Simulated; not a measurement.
# Angle-resolved view of the (100) face of hcp Tl (8-atom slab), part 2 of 2

Wanted: the bands by layer, the work function or ionisation potential, and valence spectra of the (100) face of hcp Tl (8-atom slab).

DFT, PBE, plane-wave PAW, default files, scalar-relativistic (the session's first sound run).

So far, work function, upper face (eV): step 3 (relaxation) 3.56; step 4 (bands by layer) 3.55.

## Step 5: With spin–orbit coupling

This step: DFT, PBE, plane-wave PAW, default files, with spin-orbit coupling.

Spin–orbit coupling splits and shifts levels of heavy atoms, so the bands are solved again with spinors.

The input, input.yaml:

```yaml
crystal:
  lattice:
    - [3.456, 0.0, 0.0]
    - [0.0, 5.525, 0.0]
    - [0.0, 0.0, 23.9742739168]
  atoms:
    - { symbol: Tl, position: [0.5, 0.75, 0.7378088636] }
    - { symbol: Tl, position: [0.5, 0.25, 0.6613314391] }
    - { symbol: Tl, position: [1.0, 0.75, 0.6082223439] }
    - { symbol: Tl, position: [1.0, 0.25, 0.520806913] }
    - { symbol: Tl, position: [0.5, 0.75, 0.479193087] }
    - { symbol: Tl, position: [0.5, 0.25, 0.3917776561] }
    - { symbol: Tl, position: [1.0, 0.75, 0.3386685609] }
    - { symbol: Tl, position: [1.0, 0.25, 0.2621911364] }
kpoints:
  mp_grid: { grid: [12, 8, 1] }
  band_path:
    path:
      - [0.5, 0.0, 0.0]
      - [0.0, 0.0, 0.0]
      - [0.0, 0.5, 0.0]
      - [0.5, 0.5, 0.0]
      - [0.5, 0.0, 0.0]
    npoints: 15
scf:
  occupations: { method: fermi_dirac, width: 0.05 }
  n_extra_bands: 32
hamiltonian:
  xc: pbe
  pseudopotentials: { kind: paw_fr }
output:
  forces: true
  write_potential: true
  volumetric_format: []
  fatbands: true
magnetization:
  noncollinear: true
  spin_orbit: true
```

Started as:

```console
$ dft run input.yaml --threads 4 --pin off --max-ram 12288MiB --backend cpu --events-out ev --progress --plain --runs-dir out
```

Wall time 11 min (4 threads of Arm Neoverse V2, shared host); peak memory 5.2 GiB.

This step gave:

- free energy: -91838.8636 eV
- energy at zero smearing: -91838.8388 eV
- smearing term TS: 0.04968 eV
- Fermi energy: 3.290 eV
- work function, upper face: 3.691 eV
- work function, lower face: 3.691 eV

The electronic bands at the labelled points (eV, zero at the Fermi level; # counts the bands kept):

| point | #13 | #14 | #17 | #18 | #21 | #22 | #23 | #24 |
| --- | --- | --- | --- | --- | --- | --- | --- | --- |
| X | -0.43 | -0.43 | 0.27 | 0.27 | 0.62 | 0.62 | 0.62 | 0.62 |
| 0.47 of the way | -0.39 | -0.39 | 0.38 | 0.38 | 1.13 | 1.13 | 1.39 | 1.39 |
| Γ | -0.79 | -0.79 | 0.42 | 0.42 | 1.57 | 1.57 | 1.94 | 1.94 |
| 0.47 of the way | -0.39 | -0.39 | 0.02 | 0.02 | 1.73 | 1.73 | 2.24 | 2.24 |
| Y | -0.28 | -0.28 | 1.51 | 1.51 | 3.00 | 3.00 | 3.00 | 3.00 |
| 0.47 of the way | 0.07 | 0.07 | 1.33 | 1.33 | 1.90 | 1.90 | 2.18 | 2.18 |
| S | -1.52 | -1.52 | -0.83 | -0.83 | -0.37 | -0.37 | -0.37 | -0.37 |
| 0.53 of the way | -1.01 | -1.01 | -0.33 | -0.33 | 0.03 | 0.03 | 0.03 | 0.03 |
| X | -0.43 | -0.43 | 0.27 | 0.27 | 0.62 | 0.62 | 0.62 | 0.62 |

Side by side:

| quantity | this run | base run | difference |
| --- | --- | --- | --- |
| work function, upper face (eV) | 3.6907 | 3.5543 | 0.136 |
| work function, lower face (eV) | 3.6907 | 3.5543 | 0.136 |

One result that differs is the work function, upper face, 3.69 eV against 3.55 eV.

## Step 6: Constant-energy maps

This step: DFT, PBE, plane-wave PAW, default files, scalar-relativistic.

Analysers record intensity over the zone at fixed energy, so the same weights are taken on a square grid of wave vectors.

The input, input.yaml:

```yaml
crystal:
  lattice:
    - [3.456, 0.0, 0.0]
    - [0.0, 5.525, 0.0]
    - [0.0, 0.0, 23.9742739168]
  atoms:
    - { symbol: Tl, position: [0.5, 0.75, 0.7378088636] }
    - { symbol: Tl, position: [0.5, 0.25, 0.6613314391] }
    - { symbol: Tl, position: [1.0, 0.75, 0.6082223439] }
    - { symbol: Tl, position: [1.0, 0.25, 0.520806913] }
    - { symbol: Tl, position: [0.5, 0.75, 0.479193087] }
    - { symbol: Tl, position: [0.5, 0.25, 0.3917776561] }
    - { symbol: Tl, position: [1.0, 0.75, 0.3386685609] }
    - { symbol: Tl, position: [1.0, 0.25, 0.2621911364] }
kpoints:
  mp_grid: { grid: [12, 8, 1] }
scf:
  occupations: { method: fermi_dirac, width: 0.05 }
  n_extra_bands: 16
hamiltonian:
  xc: pbe
  pseudopotentials: { kind: paw }
output:
  forces: true
  write_potential: true
  volumetric_format: []
  eigenstates:
    kpoints:
      - [0.3801055, 0.0089939, 0.0]
      - [0.442095, 0.0089939, 0.0]
      - [-0.4959156, 0.0089939, 0.0]
      - [-0.4339261, 0.0089939, 0.0]
      - [-0.3719367, 0.0089939, 0.0]
      - [-0.3099472, 0.0089939, 0.0]
      # [... 113 more points ...]
      - [-0.0619894, 0.0, 0.0]
      - [0.0, 0.0, 0.0]
    e_range: [-3.0, 1.5]
    unfold:
      supercell_matrix: [[1, 0, 0], [0, 1, 0], [0, 0, 1]]
      layers:
        axis: 3
        edges: [0.095345, 0.365224, 0.396967, 0.603033, 0.634776, 0.904654]
```

Run time: 63 s. Hardware: 4 threads; peak memory 2 GiB.

This step gave:

- free energy: -91552.3032 eV
- energy at zero smearing: -91552.2774 eV
- smearing term TS: 0.05153 eV
- Fermi energy: 3.458 eV
- work function, upper face: 3.554 eV
- work function, lower face: 3.554 eV

A(k, E = +0.00 eV), top over kx and ky. Zero: Fermi level; centre [0, 0, 0]; axes [1, 0, 0], [0, 1, 0].

Values in eV⁻¹, 12 rows by 16 columns, each cell a mean:
```
0.43 0.31 0.26 0.47 0.72 0.60 0.34 0.67 0.67 0.34 0.60 0.72 0.47 0.26 0.31 0.43
0.71 0.70 0.76 0.53 1.07 0.93 0.65 0.58 0.58 0.65 0.93 1.07 0.53 0.76 0.70 0.71
0.78 0.87 1.00 0.69 0.67 1.03 1.19 0.31 0.31 1.19 1.03 0.67 0.69 1.00 0.87 0.78
0.82 1.03 1.13 0.96 0.57 1.25 0.98 0.27 0.27 0.98 1.25 0.57 0.96 1.13 1.03 0.82
0.65 0.69 0.79 0.55 1.03 1.10 0.89 0.37 0.37 0.89 1.10 1.03 0.55 0.79 0.69 0.65
0.39 0.35 0.36 0.44 0.90 0.53 0.36 1.00 1.00 0.36 0.53 0.90 0.44 0.36 0.35 0.39
0.39 0.35 0.36 0.44 0.90 0.53 0.36 1.00 1.00 0.36 0.53 0.90 0.44 0.36 0.35 0.39
0.65 0.69 0.79 0.55 1.03 1.10 0.89 0.37 0.37 0.89 1.10 1.03 0.55 0.79 0.69 0.65
0.82 1.03 1.13 0.96 0.57 1.25 0.98 0.27 0.27 0.98 1.25 0.57 0.96 1.13 1.03 0.82
0.78 0.87 1.00 0.69 0.67 1.03 1.19 0.31 0.31 1.19 1.03 0.67 0.69 1.00 0.87 0.78
0.71 0.70 0.76 0.53 1.07 0.93 0.65 0.58 0.58 0.65 0.93 1.07 0.53 0.76 0.70 0.71
0.43 0.31 0.26 0.47 0.72 0.60 0.34 0.67 0.67 0.34 0.60 0.72 0.47 0.26 0.31 0.43
```
Columns: kx (Å⁻¹) from -1.13 to 1.13; rows upwards: ky (Å⁻¹) from -1.13 to 1.13.

A(k, E = -0.50 eV), top over kx and ky. Zero: Fermi level; centre [0, 0, 0]; axes [1, 0, 0], [0, 1, 0].

Ten even steps from '_' (0.09 eV⁻¹) to '@' (1.94 eV⁻¹):
```
::..++__==..==::..==++==..::==..==__++..::
__==__..__##++..__________..++##__..__==__
__::__++__::____##@@++@@##____::__++__::__
..::**....==++______..______++==....**::..
**====::##--______--++--______--##::====**
__..++..__::______..--..______::__..++..__
++--==..##--______--++--______--##..==--++
__..==..__----______..______----__..==..__
__--__++__::..__@@**--**@@__..::__++__--__
__--__..__@@++______________++@@__..__--__
::..++__==..==::..++++++..::==..==__++..::
__--__..__@@++______________++@@__..__--__
__--__++__::..__@@**--**@@__..::__++__--__
__..==..__----______..______----__..==..__
++--==..##--______--++--______--##..==--++
__..++..__::______..--..______::__..++..__
**====::##--______--++--______--##::====**
..::**....==++______..______++==....**::..
__::__++__::____##@@++@@##____::__++__::__
__==__..__##++..__________..++##__..__==__
::..++__==..==::..==++==..::==..==__++..::
```
Columns: kx (Å⁻¹) from -1.13 to 1.13; rows upwards: ky (Å⁻¹) from -1.13 to 1.13.

Levels are drawn here with a half width of 0.08 eV, so heights of A(k,E) don't compare between steps with other widths.

In the map at +0.00 eV the intensity peaks 0.66 Å⁻¹ from the map's centre (the map runs past the first zone), and 33 % of the points pass 30 % of that peak; the grid step of 0.11 Å⁻¹ is coarse against sharp contours.

## Step 7: Outcome

```yaml
work_function: 3.55 eV
```

The Fermi level of the (100) face of hcp Tl (8-atom slab) lies 3.55 eV below the vacuum. No level with weight over 0.3 between −3.0 and 3.0 eV at the labelled points has over 36 % of its weight in the top region and under 6 % in the middle, the test used here for a surface state; levels near these limits can still be surface states of a thicker slab. At 21.2 eV the valence spectrum has its highest listed peaks within 9.85 eV at 0.3 eV (Tl 6p) and 5.3 eV (Tl 6p). At 1486.7 eV the valence spectrum has its highest listed peak within 13 eV at 11.4 eV (Tl 5d). The shell named is the one with most of the intensity, cross sections included, not always the one with most states there. With spin-orbit coupling on, the work function moves from 3.55 to 3.69 eV. Semilocal functionals put filled localised shells such as Tl 5d too near the top of the filled states. Small or evenly spaced maxima in the DOS and spectra can be ripples of the k-mesh or the slab's few quantum-well levels. The slab's own atoms span 11.4 Å, so bulk bands appear as a few quantum-well levels, and states of the two faces can mix.

[Logs are printed without paths, hosts, clocks, repeated set-up lines and the standing remarks that a program may print on its own settings, such as how far it seeks lower states.]

[Hosts, paths, dates, database ids (printed as entryN), source tags and the programs' standing remarks are cut or masked in the printed files.]

[Maps of the electrostatic potential energy from the program leave out the sawtooth potential of an applied field or a dipole correction, so their vacuum need not be flat; work functions include it.]
